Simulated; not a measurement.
# MgO (Periclase, Fm-3m): ε∞ across the axis, mean against strain, fitted and tested on a withheld row

The database entry behind the starting cell differs from later determinations by our own check (about 0.1 % long), so it need not match the best structure at ambient conditions.

System: MgO (Periclase, Fm-3m), 1 O and 1 Mg in the cell. From the study “MgO (Periclase, Fm-3m): modes against uniaxial strain along [001]”.

Method: DFT LDA, scalar-relativistic, plane waves, PAW; PAW set soft_1. Settings shared by all rows: cutoff 420 eV. The PAW files were made for PBE; the program adapts parts of them to the functional of the run, but their partial waves stay those of PBE, an approximation that was not tested in this session. Only the zone centre was solved, so an instability at another wavevector cannot show here.

Stress is positive in compression; energies are extrapolated to zero smearing, and E0 is that at rest; the edges not held and the atoms are relaxed in each cell.

Results; the value marked ? is withheld:

```
strain (%)  ε∞ across the axis, mean
        -4                    3.1998
        -3                         ?
        -2                    3.1908
        -1                    3.1867
         0                    3.1830
         1                    3.1795
         2                    3.1762
         3                    3.1732
         4                    3.1704
```

Fit the rows given and predict the ε∞ across the axis, mean at strain = -3 %.

**Law.** No simple law fixes how ε∞ follows the strain; it is smooth while the state stays the same, so a cubic is fitted. In symbols, ε∞ = c0 + c1 x + c2 x² + c3 x³, x in %.

**Fit.** Least squares on 8 rows gives c0 = 3.18298, c1 = -0.003629, c2 = 1.3262e-4 and c3 = -2.9107e-6.

```
strain (%)  computed      fit  computed − fit
        -4    3.1998  3.19980         0.00000
        -2    3.1908  3.19079         0.00001
        -1    3.1867  3.18674        -0.00004
         0    3.1830  3.18298         0.00002
         1    3.1795  3.17948         0.00002
         2    3.1762  3.17623        -0.00003
         3    3.1732  3.17321        -0.00001
         4    3.1704  3.17040         0.00000
```

At zero strain ε∞ changes by -0.114 % for each percent of strain.

**Prediction.** At strain = -3 % the law predicts 3.19514. The computed value is 3.1951, within one unit of its last digit of the prediction. The row lies between fitted rows, so this is an interpolation. The miss is of the size of the rounding of the printed values.

Measured cost of this study's runs, whether or not they are used above (LDA, MgO, 2 atoms, cutoff 420 eV), all on 4 threads of Arm Neoverse V2, shared host:

| run | k-mesh | runs | wall time |
| --- | --- | --- | --- |
| cell relaxation | 10×10×10 | 1 | 1.9 s |
| cell relaxation | 12×12×12 | 9 | 0.71 to 3.6 s each |
| DFPT phonons | 12×12×12 | 9 | 3.5 to 14 s each |

[Logs are printed without paths, hosts, clocks, repeated set-up lines and the standing remarks that a program may print on its own settings, such as how far it seeks lower states.]

[Hosts, paths, dates, database ids (printed as entryN), source tags and the programs' standing remarks are cut or masked in the printed files.]
